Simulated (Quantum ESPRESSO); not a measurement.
# DyTe: parallel and opposed starts

Wanted: the moments of DyTe and the energy of each order that was tried.

Program: Quantum ESPRESSO 7.5. Level of theory: PBE with U = 6 eV on Dy f (atomic projectors); plane waves with SSSP 1.3 efficiency PBE potentials, no spin-orbit coupling. Results are calculated unless marked as measured.

### Step 1. Set-up

It takes space group Fm-3m (No. 225, cubic). Conventional cell: a = 6.092 Å, b = 6.092 Å, c = 6.092 Å, α = 90.00°, β = 90.00°, γ = 90.00°. Dy has 6 Te at 3.05 Å nearest. Nearest to Te lie 6 Dy at 3.05 Å. Farther neighbours and most contacts between anions are not listed.

The cell comes from the Crystallography Open Database.

### Step 2. Start 1: ferro +

The signs are those of the starting moments on the seeded atoms, the atoms that are given a moment.

pw.in

```
&CONTROL
  calculation = 'scf'
  prefix = 'pwscf'
  outdir = './tmp'
  pseudo_dir = './pseudo'
  disk_io = 'nowf'
  tprnfor = .true.
  tstress = .true.
/
&SYSTEM
  ibrav = 0
  celldm(1) = 8
  nat = 2
  ntyp = 2
  ecutwfc = 50
  ecutrho = 400
  nbnd = 22
  occupations = 'smearing'
  smearing = 'fd'
  degauss = 0.00367493
  nspin = 2
  starting_magnetization(1) = 0.25
  starting_magnetization(2) = 0
/
&ELECTRONS
  conv_thr = 4d-09
  electron_maxstep = 150
  mixing_beta = 0.3
/
ATOMIC_SPECIES
Dy    162.5000 Dy.paw.z_20.atompaw.wentzcovitch.v1.2.upf
Te    127.6000 Te_pbe_v1.uspp.F.UPF
CELL_PARAMETERS alat
   0.0000000000000    0.7195132219513    0.7195132219513
   0.7195132219513    0.0000000000000    0.7195132219513
   0.7195132219513    0.7195132219513    0.0000000000000
ATOMIC_POSITIONS crystal
Dy      0.0000000000    0.0000000000    0.0000000000
Te      0.5000000000    0.5000000000    0.5000000000
K_POINTS automatic
6 6 6 0 0 0
HUBBARD {atomic}
U Dy-4f 6.0000
```

Run with:

```sh
OMP_NUM_THREADS=1 mpirun -n 2 pw.x -nk 2 -in pw.in > pw.out
```

The log of the run:

```text
Program PWSCF v.7.5 starts

     file Dy.paw.z_20.atompaw.wentzcovitch.v1.2.upf: wavefunction(s)  6S 0P 5D 0D 4F 0F renormalized
     Message from routine setup:
     using ibrav=0 with symmetry is DISCOURAGED, use correct ibrav instead

     K-points division:     npool     =       2
     Subspace diagonalization in iterative solution of the eigenvalue problem:

     G-vector sticks info
     --------------------
     sticks:   dense  smooth     PW     G-vecs:    dense   smooth      PW
     Sum        1813     913    271                51445    18149    2975

     Using Slab Decomposition

     bravais-lattice index     =            0
     lattice parameter (alat)  =       8.0000  a.u.
     unit-cell volume          =     381.4313 (a.u.)^3
     number of atoms/cell      =            2
     number of atomic types    =            2
     number of electrons       =        26.00
     number of Kohn-Sham states=           22
     kinetic-energy cutoff     =      50.0000  Ry
     charge density cutoff     =     400.0000  Ry
     scf convergence threshold =      4.0E-09
     mixing beta               =       0.3000
     number of iterations used =            8  plain     mixing
     Exchange-correlation= SLA  PW   PBE  PBE
                           (   1   4   3   4   0   0   0)
     Hubbard projectors: atomic
     Hubbard parameters of DFT+U (Dudarev formulation) in eV:
     U(Dy-4f) =  6.0000

     Internal variables: lda_plus_u =T, lda_plus_u_kind = 0

     Internal variables: orbital_resolved =F, hub_pot_fix =F, apply_U = F

     celldm(1)=   8.000000  celldm(2)=   0.000000  celldm(3)=   0.000000
     celldm(4)=   0.000000  celldm(5)=   0.000000  celldm(6)=   0.000000

     crystal axes: (cart. coord. in units of alat)
               a(1) = (   0.000000   0.719513   0.719513 )
               a(2) = (   0.719513   0.000000   0.719513 )
               a(3) = (   0.719513   0.719513   0.000000 )

     reciprocal axes: (cart. coord. in units 2 pi/alat)
               b(1) = ( -0.694914  0.694914  0.694914 )
               b(2) = (  0.694914 -0.694914  0.694914 )
               b(3) = (  0.694914  0.694914 -0.694914 )

     PseudoPot. # 1 for Dy read from file:
     Dy.paw.z_20.atompaw.wentzcovitch.v1.2.upf
     Pseudo is Projector augmented-wave + core cor, Zval = 20.0
     Generated using ATOMPAW code
     Shape of augmentation charge: BESSEL
     Using radial grid of 1112 points,  8 beta functions with:
                l(1) =   0
                l(2) =   0
                l(3) =   1
                l(4) =   1
                l(5) =   2
                l(6) =   2
                l(7) =   3
                l(8) =   3
     Q(r) pseudized with 0 coefficients

     PseudoPot. # 2 for Te read from file:
     Te_pbe_v1.uspp.F.UPF
     Pseudo is Ultrasoft + core correction, Zval =  6.0
     Generated by new atomic code, or converted to UPF format
     Using radial grid of  891 points,  5 beta functions with:
                l(1) =   0
                l(2) =   0
                l(3) =   1
                l(4) =   1
                l(5) =   2
     Q(r) pseudized with  6 coefficients,  rinner =    1.800   1.800   1.800
                                                       1.800   1.800

     atomic species   valence    mass     pseudopotential
     Dy               20.00   162.50000     Dy( 1.00)
     Te                6.00   127.60000     Te( 1.00)

     Starting magnetic structure
     atomic species   magnetization
     Dy              0.250
     Te              0.000

     48 Sym. Ops., with inversion, found

   Cartesian axes

     site n.     atom                  positions (alat units)
         1        Dy     tau(   1) = (   0.0000000   0.0000000   0.0000000  )
         2        Te     tau(   2) = (   0.7195132   0.7195132   0.7195132  )

     number of k points=    16  Fermi-Dirac smearing, width (Ry)=  0.0037
                       cart. coord. in units 2pi/alat
        k(    1) = (   0.0000000   0.0000000   0.0000000), wk =   0.0046296
        k(    2) = (   0.1158190   0.1158190  -0.1158190), wk =   0.0370370
        k(    3) = (   0.2316381   0.2316381  -0.2316381), wk =   0.0370370
        k(    4) = (  -0.3474571  -0.3474571   0.3474571), wk =   0.0185185
        k(    5) = (   0.2316381  -0.0000000   0.0000000), wk =   0.0277778
        [... 11 further k-points ...]

     Dense  grid:    51445 G-vectors     FFT dimensions: (  54,  54,  54)

     Smooth grid:    18149 G-vectors     FFT dimensions: (  40,  40,  40)

     Generating pointlists ...
     new r_m :   0.2968 (alat units)  2.3744 (a.u.) for type    1
     new r_m :   0.2968 (alat units)  2.3744 (a.u.) for type    2

     Initial potential from superposition of free atoms

     starting charge      25.9960, renormalised to      26.0000

     STARTING HUBBARD OCCUPATIONS:

     =================== HUBBARD OCCUPATIONS ===================
     ------------------------ ATOM    1 ------------------------
     Tr[ns(  1)] (up, down, total) =   7.00000  2.00000  9.00000
     Atomic magnetic moment for atom   1 =   5.00000
     [... lines left out ...]
     Number of occupied Hubbard levels =    9.0000

     Atomic wfc used for Hubbard projectors are NOT orthogonalized

     Starting wfcs are   36 randomized atomic wfcs
     Checking if some PAW data can be deallocated...

     Self-consistent Calculation

     iteration #  1     ecut=    50.00 Ry     beta= 0.30
     Davidson diagonalization with overlap
     ethr =  1.00E-02,  avg # of iterations =  5.9

     =================== HUBBARD OCCUPATIONS ===================
     ------------------------ ATOM    1 ------------------------
     Tr[ns(  1)] (up, down, total) =   7.01209  3.08078 10.09286
     Atomic magnetic moment for atom   1 =   3.93131
     [... lines left out ...]
     Number of occupied Hubbard levels =   10.0929

     total energy              =    -803.35541700 Ry
     estimated scf accuracy    <       0.43680007 Ry

     total magnetization       =     4.05 Bohr mag/cell
     absolute magnetization    =     4.15 Bohr mag/cell

     iteration #  2     ecut=    50.00 Ry     beta= 0.30
     Davidson diagonalization with overlap
     ethr =  1.68E-03,  avg # of iterations =  2.6

     total energy              =    -803.33986194 Ry
     estimated scf accuracy    <       3.04459034 Ry

     total magnetization       =     7.05 Bohr mag/cell
     absolute magnetization    =     7.08 Bohr mag/cell

     iteration #  3     ecut=    50.00 Ry     beta= 0.30
     Davidson diagonalization with overlap
     ethr =  1.68E-03,  avg # of iterations =  2.4

     total energy              =    -803.68275819 Ry
     estimated scf accuracy    <       0.28975592 Ry

     total magnetization       =     4.30 Bohr mag/cell
     absolute magnetization    =     4.42 Bohr mag/cell

     [... further iterations left out ...]

     iteration # 12     ecut=    50.00 Ry     beta= 0.30
     Davidson diagonalization with overlap
     ethr =  3.08E-08,  avg # of iterations =  3.0

     total energy              =    -803.88874441 Ry
     estimated scf accuracy    <       0.00001436 Ry

     total magnetization       =     4.15 Bohr mag/cell
     absolute magnetization    =     4.26 Bohr mag/cell

     iteration # 13     ecut=    50.00 Ry     beta= 0.30
     Davidson diagonalization with overlap
     ethr =  3.08E-08,  avg # of iterations =  1.0

     total energy              =    -803.88874416 Ry
     estimated scf accuracy    <       0.00000444 Ry

     total magnetization       =     4.15 Bohr mag/cell
     absolute magnetization    =     4.25 Bohr mag/cell

     iteration # 14     ecut=    50.00 Ry     beta= 0.30
     Davidson diagonalization with overlap
     ethr =  1.71E-08,  avg # of iterations =  1.0

     total energy              =    -803.88874416 Ry
     estimated scf accuracy    <       0.00000126 Ry

     total magnetization       =     4.15 Bohr mag/cell
     absolute magnetization    =     4.25 Bohr mag/cell

     iteration # 15     ecut=    50.00 Ry     beta= 0.30
     Davidson diagonalization with overlap
     ethr =  4.85E-09,  avg # of iterations =  1.1

     Magnetic moment per site  (integrated on atomic sphere of radius R)
     atom   1 (R=0.297)  charge= 17.9801  magn=  4.1769
     atom   2 (R=0.297)  charge=  4.2457  magn= -0.0187

     End of self-consistent calculation

     =================== HUBBARD OCCUPATIONS ===================
     ------------------------ ATOM    1 ------------------------
     Tr[ns(  1)] (up, down, total) =   6.98321  2.79588  9.77909
     Atomic magnetic moment for atom   1 =   4.18734
     [... lines left out ...]
     Number of occupied Hubbard levels =    9.7791

     [... lines left out ...]
     the Fermi energy is    11.5831 ev

!    total energy              =    -803.88874429 Ry
     estimated scf accuracy    <          3.2E-09 Ry
     smearing contrib. (-TS)   =      -0.00094051 Ry
     internal energy E=F+TS    =    -803.88780378 Ry

     The total energy is F=E-TS. E is the sum of the following terms:
     one-electron contribution =    -195.44843430 Ry
     hartree contribution      =     109.85869338 Ry
     xc contribution           =     -42.82445726 Ry
     ewald contribution        =    -196.35981728 Ry
     Hubbard energy            =       0.04731307 Ry
     one-center paw contrib.   =    -479.16110139 Ry

     total magnetization       =     4.14 Bohr mag/cell
     absolute magnetization    =     4.25 Bohr mag/cell

     convergence has been achieved in  15 iterations

     Forces acting on atoms (cartesian axes, Ry/au):

     atom    1 type  1   force =    -0.00000000   -0.00000000    0.00000000
     atom    2 type  2   force =    -0.00000000    0.00000000    0.00000000

     Total force =     0.000000     Total SCF correction =     0.000000

     Computing stress (Cartesian axis) and pressure

          total   stress  (Ry/bohr**3)                   (kbar)     P=       87.88
   0.00059741   0.00000000   0.00000000           87.88        0.00        0.00
   0.00000000   0.00059741   0.00000000            0.00       87.88        0.00
   0.00000000   0.00000000   0.00059741            0.00        0.00       87.88

=------------------------------------------------------------------------------=
   JOB DONE.
=------------------------------------------------------------------------------=
```

The job ended after 1.7 min (2 MPI ranks of Arm Neoverse N1, shared host; peak memory 0.66 GiB).

Spin moment in the atom's sphere by atom:

```csv
atom,spin moment in the atom's sphere (μB)
Dy1,4.18
Te2,-0.02
```

Read from the output:

```
smearing term TS       : 0.01280 eV
pressure               : 8.788 GPa
magnetization          : 4.145 μB
absolute magnetization : 4.252 μB
final state            : ferromagnetic
```

Spin density in the ac plane of the conventional cell at fractional y = 0.000, with atoms of Dy and Te within 0.2 Å of it.

Ten even steps from '_' (0.0 e/Å³) to '@' (6.1 e/Å³), each cell a mean:
```
##--__________________________..**
....____________________________..
__________________________________
__________________________________
__________________________________
__________________________________
______________......______________
______________--##**..____________
______________==@@##..____________
______________::==--..____________
__________________________________
__________________________________
__________________________________
__________________________________
__________________________________
==::__________________________..--
@@==__________________________..##
```
Columns run along a (6.1 Å), rows up along c (6.1 Å), edges of the conventional cell, whose origin can differ from the input's. Atoms in or near the plane, at fractional coordinates: Dy at (0.00, 0.00), Dy at (0.50, 0.50), Te at (0.50, 0.00), Te at (0.00, 0.50).

Valence density in the ac plane of the conventional cell at fractional y = 0.000, with atoms of Dy and Te within 0.2 Å of it. It is the smooth field of the valence electrons, not physical close to the nuclei.

Ten steps, logarithmic in the rise over the least value, from '_' (0 e/Å³) to '@' (17 e/Å³), each cell a mean:
```
@@%%++::..::::......::::....--##@@
##**--..__..::::::::::::..__::==##
==::..____....::::::::..______::--
....__________........__________..
....__________......__________....
::::....____..::----..______..::::
::::::..__..--**##**==..__..::::::
....::::..::++%%@@@@**--....::::..
....::::..::++%%@@@@##--....::::..
..::::::....==##%%%%**::....::::..
::::::..____::==++++--..____..::::
::::..________..::::..______....::
....__________......____________..
::..________..::::::....______..::
++==::____..::::::::::..____..--++
%%##==....::::::....::::....::**%%
@@%%++::..::::......::::....==##@@
```
Columns run along a (6.1 Å), rows up along c (6.1 Å), edges of the conventional cell, whose origin can differ from the input's. Atoms in or near the plane, at fractional coordinates: Dy at (0.00, 0.00), Dy at (0.50, 0.50), Te at (0.50, 0.00), Te at (0.00, 0.50).

### Step 3. Run 2 (antiferro q=(0,1/2,1/2) +−)

The cell is doubled to 4 atoms to hold this order. The wavevector q is in fractions of the reciprocal vectors of the crystal's primitive cell, as the cells of these inputs are built from it; moments change sign between cells as cos(2π q·R).

pw.in

```
&CONTROL
  calculation = 'scf'
  prefix = 'pwscf'
  outdir = './tmp'
  pseudo_dir = './pseudo'
  disk_io = 'nowf'
  tprnfor = .true.
  tstress = .true.
/
&SYSTEM
  ibrav = 0
  celldm(1) = 8
  nat = 4
  ntyp = 3
  ecutwfc = 50
  ecutrho = 400
  nbnd = 35
  occupations = 'smearing'
  smearing = 'fd'
  degauss = 0.00367493
  nspin = 2
  starting_magnetization(1) = 0.25
  starting_magnetization(2) = -0.25
  starting_magnetization(3) = 0
/
&ELECTRONS
  conv_thr = 8d-09
  electron_maxstep = 150
  mixing_beta = 0.3
/
ATOMIC_SPECIES
Dy1   162.5000 Dy.paw.z_20.atompaw.wentzcovitch.v1.2.upf
Dy2   162.5000 Dy.paw.z_20.atompaw.wentzcovitch.v1.2.upf
Te    127.6000 Te_pbe_v1.uspp.F.UPF
CELL_PARAMETERS alat
   0.0000000000000    0.7195132219513    0.7195132219513
   1.4390264439025    0.0000000000000    1.4390264439025
   1.4390264439025    0.7195132219513    0.7195132219513
ATOMIC_POSITIONS crystal
Dy1     0.0000000000    0.0000000000    0.0000000000
Dy2     0.0000000000    0.5000000000    0.0000000000
Te      0.5000000000    0.0000000000    0.5000000000
Te      0.5000000000    0.5000000000    0.5000000000
K_POINTS automatic
6 3 6 0 0 0
HUBBARD {atomic}
U Dy1-4f 6.0000
U Dy2-4f 6.0000
```

The log of the run:

```text
     [... lines left out ...]
Program PWSCF v.7.5 starts
     [... lines left out ...]
     number of atoms/cell      =            4
     [... lines left out ...]
     number of electrons       =        52.00
     number of Kohn-Sham states=           35
     kinetic-energy cutoff     =      50.0000  Ry
     charge density cutoff     =     400.0000  Ry
     scf convergence threshold =      8.0E-09
     [... lines left out ...]
     16 Sym. Ops., with inversion, found
     [... lines left out ...]
     number of k points=    20  Fermi-Dirac smearing, width (Ry)=  0.0037
     [... lines left out ...]
     iteration #145     ecut=    50.00 Ry     beta= 0.30
     [... lines left out ...]
[key lines of the parts left out:]
total energy              =   -1607.86122239 Ry
total magnetization       =     0.95 Bohr mag/cell
```

Run time: 58 min. Hardware: 2 MPI ranks; peak memory 1.3 GiB.

Residual by cycle:

cycle, log10 residual and a bar from the least value:
```
        1        2.2 ##############################
       14        1.7 ###########################
       27        1.4 #########################
       40       -1.8 #
       53       -1.9 #
       66       -1.7 ##
       79       -1.8 ##
       92       -2.0 
      105       -1.8 #
      118       -1.5 ###
      131       -1.6 ###
      144       -1.9 #
```

The run was cut off at its time limit.

After 144 cycles the residual stands at 0.012.

### Step 4. Run 3 (antiferro q=(0,0,1/2) +−)

The cell is doubled to 4 atoms to hold this order.

pw.in: that of step 3 with these lines changed.

```diff
@@ -36,11 +36,11 @@
    0.0000000000000    0.7195132219513    0.7195132219513
-   1.4390264439025    0.0000000000000    1.4390264439025
-   1.4390264439025    0.7195132219513    0.7195132219513
+   0.7195132219513    0.0000000000000    0.7195132219513
+   1.4390264439025    1.4390264439025    0.0000000000000
 ATOMIC_POSITIONS crystal
 Dy1     0.0000000000    0.0000000000    0.0000000000
-Dy2     0.0000000000    0.5000000000    0.0000000000
-Te      0.5000000000    0.0000000000    0.5000000000
-Te      0.5000000000    0.5000000000    0.5000000000
+Dy2     0.0000000000    0.0000000000    0.5000000000
+Te      0.5000000000    0.5000000000    0.2500000000
+Te      0.5000000000    0.5000000000    0.7500000000
 K_POINTS automatic
-6 3 6 0 0 0
+6 6 3 0 0 0
 HUBBARD {atomic}
```

The log of the run:

```text
     [... lines left out ...]
Program PWSCF v.7.5 starts
     [... lines left out ...]
     number of atoms/cell      =            4
     [... lines left out ...]
     number of electrons       =        52.00
     number of Kohn-Sham states=           35
     kinetic-energy cutoff     =      50.0000  Ry
     charge density cutoff     =     400.0000  Ry
     scf convergence threshold =      8.0E-09
     [... lines left out ...]
     12 Sym. Ops., with inversion, found
     [... lines left out ...]
     number of k points=    16  Fermi-Dirac smearing, width (Ry)=  0.0037
     [... lines left out ...]
     iteration #115     ecut=    50.00 Ry     beta= 0.30
     [... lines left out ...]
[key lines of the parts left out:]
total energy              =   -1607.80824060 Ry
total magnetization       =     0.64 Bohr mag/cell
```

The job ended after 39 min (2 MPI ranks; peak memory 1.3 GiB).

Residual by cycle:

cycle, log10 residual and a bar from the least value:
```
        1        2.2 ############################
       11        2.4 #############################
       22        2.5 ##############################
       32        0.4 ################
       42        0.3 ###############
       52       -1.7 ##
       63       -1.2 ######
       73       -1.2 #####
       83       -1.5 ####
       93       -2.0 
      104       -1.6 ###
      114       -2.1
```

The run was cut off at its time limit.

After 114 cycles the residual stands at 0.0086.

### Step 5. Occupations of the corrected shells in the lowest state

Occupations of the Hubbard shells:

```csv
block,type,shell,spin,electrons,occupation numbers
1,Dy,4f,up,6.983,0.995 0.995 0.995 0.999 0.999 0.999 1.000
1,Dy,4f,down,2.796,0.000 0.001 0.001 0.001 0.931 0.931 0.931
```

### Step 6. What came out

```json
{"state of the parallel start": "ferromagnetic (from ferro +)", "largest site moment": "4.18 μB"}
```

**Reading.** No opposed start converged, so the orders are not ranked. Open 4f shells have many stationary orbital fillings, so the state need not be the lowest, and spin-only moments miss the orbital part.

[Logs and program files are shortened in this print: banners, set-up blocks, solver, clock and traceback lines can be left out without a mark of their own.]

[Logs are printed without paths, hosts, clocks, repeated set-up lines and the standing remarks that a program may print on its own settings, such as how far it seeks lower states.]

[Hosts, paths, dates, database ids (printed as entryN), source tags and the programs' standing remarks are cut or masked in the printed files.]

[Where a cell is said to come from a database of computed structures, the database is the Materials Project.]
